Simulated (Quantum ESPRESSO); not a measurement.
# Si K ELNES/XANES of SiO2 (Quartz, P3_121) from DFT, part 2 of 4

Aim: the near-edge shape at the Si K edge of SiO2 (Quartz, P3_121), and what the core hole does to it.

Quantum ESPRESSO 7.5; X-ray absorption near-edge structure, plane-wave PAW PBE, one-electron final states by a Lanczos continued fraction.

So far. Step 2 (The field without a hole): The mesh shows a gap of 6.00 eV, so the hole is first treated in a charged cell, without the excited electron. Step 3 (Spectrum without a core hole, Si atom 1): Main maxima below 24 eV (height): 4.5 eV (1.65), 6.1 eV (1.34), 9.4 eV (1.46), 11.3 eV (1.13), 20.0 eV (1.37) and 22.2 eV (1.54). A K edge sees empty p states on the absorber.

### Step 6. The atom with a core hole

Level of this step: all-electron atom with a core hole and its PAW potential, PBE, scalar-relativistic (Quantum ESPRESSO).

The final state has one core electron fewer, so a PAW data set is made for an atom with that hole.

File Si.pbe-nl-kjpaw-1sch.ld1.in:

```
&input
   title='Si', zed=14., rel=1, iswitch=3, dft='PBE',
   config='1s1 2s2 2p6 3s2 3p3 3d-1'
/
&inputp
   file_pseudopw='Si.pbe-nl-kjpaw-1sch.UPF', author='',
   lpaw=.true.,
   pseudotype=3,
   lloc=2,
   which_augfun='PSQ',
   rmatch_augfun_nc=.true.,
   nlcc=.true.,
   new_core_ps=.true.,
   rcore=1.4,
   tm=.true.,
   zval=5,
   lgipaw_reconstruction=.true., use_paw_as_gipaw=.true.
/
5
3S  1  0  2.00  0.00  1.60  1.80  0.0
3S  1  0  0.00  6.00  1.60  1.80  0.0
3P  2  1  3.00  0.00  1.60  1.80  0.0
3P  2  1  0.00  6.00  1.60  1.80  0.0
3D  3  2  0.00  0.10  1.70  1.70  0.0
```

The run is started by

```console
ld1.x < Si.pbe-nl-kjpaw-1sch.ld1.in > Si.pbe-nl-kjpaw-1sch.ld1.out
```

The program printed:

```text
     [... banner and references ...]
PAW data will be used for GIPAW calculation
     --------------------------- All-electron run ----------------------------

     Si
     scalar relativistic calculation

     atomic number is 14.00
     dft =PBE   lsd =0 sic =0 latt =0  beta=0.20 tr2=1.0E-14
     Exchange-correlation= PBE
                           (   1   4   3   4   0   0   0)
     mesh =1141 r(mesh) = 100.57892 a.u. xmin = -7.00 dx = 0.01250
     1 Ry =  13.60569312 eV, c = 137.03599908

     n l     nl                  e(Ry)          e(Ha)          e(eV)
     1 0     1S 1( 1.00)      -141.6318       -70.8159     -1926.9989
     2 0     2S 1( 2.00)       -12.2002        -6.1001      -165.9918
     2 1     2P 1( 6.00)        -9.2040        -4.6020      -125.2271
[...]
final scf error:  5.6E-15 reached in  26 iterations

     Etot =    -443.570383 Ry,    -221.785191 Ha,   -6035.082506 eV

     Ekin =     444.221588 Ry,     222.110794 Ha,    6043.942600 eV
     Encl =   -1082.780618 Ry,    -541.390309 Ha,  -14731.980806 eV
     Eh   =     229.116508 Ry,     114.558254 Ha,    3117.288903 eV
     Exc  =     -34.127861 Ry,     -17.063930 Ha,    -464.333203 eV

     normalization and overlap integrals

     s(1S/1S) =  1.000000  <r> =   0.1089  <r2> =    0.0159  r(max) =   0.0714
     s(1S/2S) = -0.000849
     s(1S/3S) = -0.000249
     s(2S/2S) =  1.000000  <r> =   0.5352  <r2> =    0.3413  r(max) =   0.4321
     s(2S/3S) = -0.000131
     s(2P/2P) =  1.000000  <r> =   0.4869  <r2> =    0.2971  r(max) =   0.3582
     s(2P/3P) = -0.000092
     s(3S/3S) =  1.000000  <r> =   1.9395  <r2> =    4.3785  r(max) =   1.6055
     s(3P/3P) =  1.000000  <r> =   2.3597  <r2> =    6.7042  r(max) =   1.8193

[...]
final scf error:  5.6E-15 reached in  26 iterations

     Etot =    -443.570383 Ry,    -221.785191 Ha,   -6035.082506 eV

     Ekin =     444.221588 Ry,     222.110794 Ha,    6043.942600 eV
     Encl =   -1082.780618 Ry,    -541.390309 Ha,  -14731.980806 eV
     Eh   =     229.116508 Ry,     114.558254 Ha,    3117.288903 eV
     Exc  =     -34.127861 Ry,     -17.063930 Ha,    -464.333203 eV

     normalization and overlap integrals

     s(1S/1S) =  1.000000  <r> =   0.1089  <r2> =    0.0159  r(max) =   0.0714
     s(1S/2S) = -0.000849
     s(1S/3S) = -0.000249
     s(2S/2S) =  1.000000  <r> =   0.5352  <r2> =    0.3413  r(max) =   0.4321
     s(2S/3S) = -0.000131
     s(2P/2P) =  1.000000  <r> =   0.4869  <r2> =    0.2971  r(max) =   0.3582
     s(2P/3P) = -0.000092
     s(3S/3S) =  1.000000  <r> =   1.9395  <r2> =    4.3785  r(max) =   1.6055
     s(3P/3P) =  1.000000  <r> =   2.3597  <r2> =    6.7042  r(max) =   1.8193

     ------------------------ End of All-electron run ------------------------

     ---------------------- Testing the pseudopotential ----------------------

     Si
     scalar relativistic calculation

     atomic number is 14.00   valence charge is  5.00
     dft = SLA  PW   PBX  PBC   lsd =0 sic =0 latt =0  beta=0.20 tr2=1.0E-14
     mesh =1141 r(mesh) = 100.57892 xmin = -7.00 dx = 0.01250

     n l     nl             e AE (Ry)        e PS (Ry)    De AE-PS (Ry)
     1 0     3S   1( 2.00)       -0.98180       -0.98180        0.00000
     2 1     3P   1( 3.00)       -0.41291       -0.41292        0.00000

     eps = 4.0E-15  iter =  3

     Etot =    -443.570383 Ry,    -221.785191 Ha,   -6035.082506 eV
     Etotps =   -43.211068 Ry,     -21.605534 Ha,    -587.916533 eV

     Ekin =      16.785894 Ry,       8.392947 Ha,     228.383721 eV
     Encl =     -36.253248 Ry,     -18.126624 Ha,    -493.250568 eV
     Ehrt =      10.384145 Ry,       5.192073 Ha,     141.283495 eV
     Ecxc =     -34.127859 Ry,     -17.063930 Ha,    -464.333180 eV
     (Ecc =      -1.370119 Ry,      -0.685059 Ha,     -18.641412 eV)

     ---------------------- End of pseudopotential test ----------------------
```

The job ended after 0.8 s (1 MPI rank of Arm Neoverse N1, shared host; peak memory 0.12 GiB).

Removing the core electron and adding it to the valence shell costs the free atom 1851.8 eV.

### Step 7. Cell with FCH, Si atom 1

The holes are 4.9 Å apart. The excited electron is left out and a uniform background balances the charge.

File scf.in:

```
&control
   calculation='scf', prefix='x', pseudo_dir='../pp', outdir='tmp', tprnfor=.true.
/
&system
   ibrav=0, nat=9, ntyp=3, nbnd=28
   ecutwfc=47, ecutrho=360
   occupations='fixed'
   tot_charge=1
/
&electrons
   conv_thr=9.0e-08, electron_maxstep=120
   mixing_beta=0.5
/
ATOMIC_SPECIES
Si0 1.0 Si.pbe-nl-kjpaw-1sch.UPF
Si 1.0 Si.pbe-nl-kjpaw.UPF
O 1.0 O.pbe-n-kjpaw.UPF
CELL_PARAMETERS angstrom
  2.45790000 -4.25720768 0.00000000
  -2.45790000 -4.25720768 0.00000000
  0.00000000 0.00000000 -5.40910000
ATOMIC_POSITIONS crystal
Si0  0.00000000 0.53030000 0.00000000
Si   0.46970000 0.00000000 0.33333333
Si   0.53030000 0.46970000 0.66666667
O    0.58580000 0.14620000 0.54766667
O    0.14620000 0.26800000 0.21433333
O    0.26800000 0.58580000 0.88100000
O    0.41420000 0.73200000 0.45233333
O    0.85380000 0.41420000 0.78566667
O    0.73200000 0.85380000 0.11900000
K_POINTS automatic
4 4 4 0 0 0
```

The run is started by

```console
OMP_NUM_THREADS=1 mpirun --oversubscribe --bind-to none -np 8 pw.x -nk 8 -in scf.in > scf.out
```

The program printed:

```text
     [... banner and references ...]
[banner, memory and clock lines left out]
using ibrav=0 with symmetry is DISCOURAGED, use correct ibrav instead

     G-vector sticks info

     bravais-lattice index     =            0
     lattice parameter (alat)  =       9.2895  a.u.
     unit-cell volume          =     763.9073 (a.u.)^3
     number of atoms/cell      =            9
     number of atomic types    =            3
     number of electrons       =        48.00
     number of Kohn-Sham states=           28
     kinetic-energy cutoff     =      47.0000  Ry
     charge density cutoff     =     360.0000  Ry
     scf convergence threshold =      9.0E-08
     mixing beta               =       0.5000
     number of iterations used =            8  plain     mixing
     Exchange-correlation= SLA  PW   PBX  PBC
                           (   1   4   3   4   0   0   0)

     celldm(1)=   9.289516  celldm(2)=   0.000000  celldm(3)=   0.000000
     celldm(4)=   0.000000  celldm(5)=   0.000000  celldm(6)=   0.000000

     crystal axes: (cart. coord. in units of alat)
               a(1) = (   0.500000  -0.866025   0.000000 )
               a(2) = (  -0.500000  -0.866025   0.000000 )
               a(3) = (   0.000000   0.000000  -1.100350 )

     reciprocal axes: (cart. coord. in units 2 pi/alat)
               b(1) = (  1.000000 -0.577350  0.000000 )
               b(2) = ( -1.000000 -0.577350 -0.000000 )
               b(3) = (  0.000000 -0.000000 -0.908802 )

     PseudoPot. #1 for Si:     Pseudo is Projector augmented-wave + core cor, Zval =  5.0

     PseudoPot. #2 for Si:     Pseudo is Projector augmented-wave + core cor, Zval =  4.0

     ../pp/O.pbe-n-kjpaw.UPF
[...]
iteration # 18     ecut=    47.00 Ry     beta= 0.50
     Davidson diagonalization with overlap
     ethr =  5.79E-10,  avg # of iterations =  2.5

     total energy              =    -388.25774325 Ry
     estimated scf accuracy    <       0.00000038 Ry

     iteration # 19     ecut=    47.00 Ry     beta= 0.50
     Davidson diagonalization with overlap
     ethr =  5.79E-10,  avg # of iterations =  5.1

     End of self-consistent calculation

          k = 0.0000-0.0000 0.0000 (  4145 PWs)   bands (ev):

   -17.9186 -16.2810 -15.7327 -15.6947 -15.1945 -14.1262  -7.6770  -6.1760
    -4.3582  -4.0872  -3.4126  -2.3595  -0.9337  -0.5088  -0.4978  -0.3553
     0.5541   0.8025   0.9565   1.1718   1.3094   1.9037   1.9092   2.5801
     8.0097  10.4401  10.6932  10.7865

     [... bands of 23 further k-points ...]

     highest occupied, lowest unoccupied level (ev):     2.7566    8.0097

!    total energy              =    -388.25774341 Ry
     total all-electron energy =     -2508.390129 Ry
     estimated scf accuracy    <       0.00000003 Ry

     The total energy is the sum of the following terms:
     one-electron contribution =    -103.83107999 Ry
     hartree contribution      =      78.52703819 Ry
     xc contribution           =     -59.96935308 Ry
     ewald contribution        =    -142.50334689 Ry
     one-center paw contrib.   =    -160.48100164 Ry

     convergence has been achieved in  19 iterations

     Forces acting on atoms (cartesian axes, Ry/au):

     atom    1 type  1   force =    -0.00051280   -0.00088819    0.00000000
     atom    2 type  2   force =     0.02339499    0.00870879   -0.08193185
     atom    3 type  2   force =    -0.00415546    0.02461505    0.08193185
[...]
atom    8 type  3   force =     0.04488047   -0.11107581   -0.10334991
     atom    9 type  3   force =     0.13104887   -0.01216569    0.09640122

     Total force =     0.343822     Total SCF correction =     0.000169

     XML data file, charge density, pseudopotentials, collected wavefunctions
```

The job ended after 57 s (8 MPI ranks; peak memory 0.12 GiB; 7.6 min of CPU time).

Energy with the hole: -34128.386 eV, cores included.

[end of part 2 of 4]

[Banner, clock and machine lines of the logs are left out without a mark of their own.]

[Logs are printed without paths, hosts, clocks, repeated set-up lines and the standing remarks that a program may print on its own settings, such as how far it seeks lower states.]

[Hosts, paths, dates, database ids (printed as entryN), source tags and the programs' standing remarks are cut or masked in the printed files.]

[Lists of maxima count a maximum above −3 eV only where it reaches 4 % of the highest in the window and stands out from its surroundings by 2 % of it (1.5 % where it reaches 55 %); shoulders and weaker maxima are passed over, and of the rest the first, up to two pre-edge ones and the few strongest are named.]
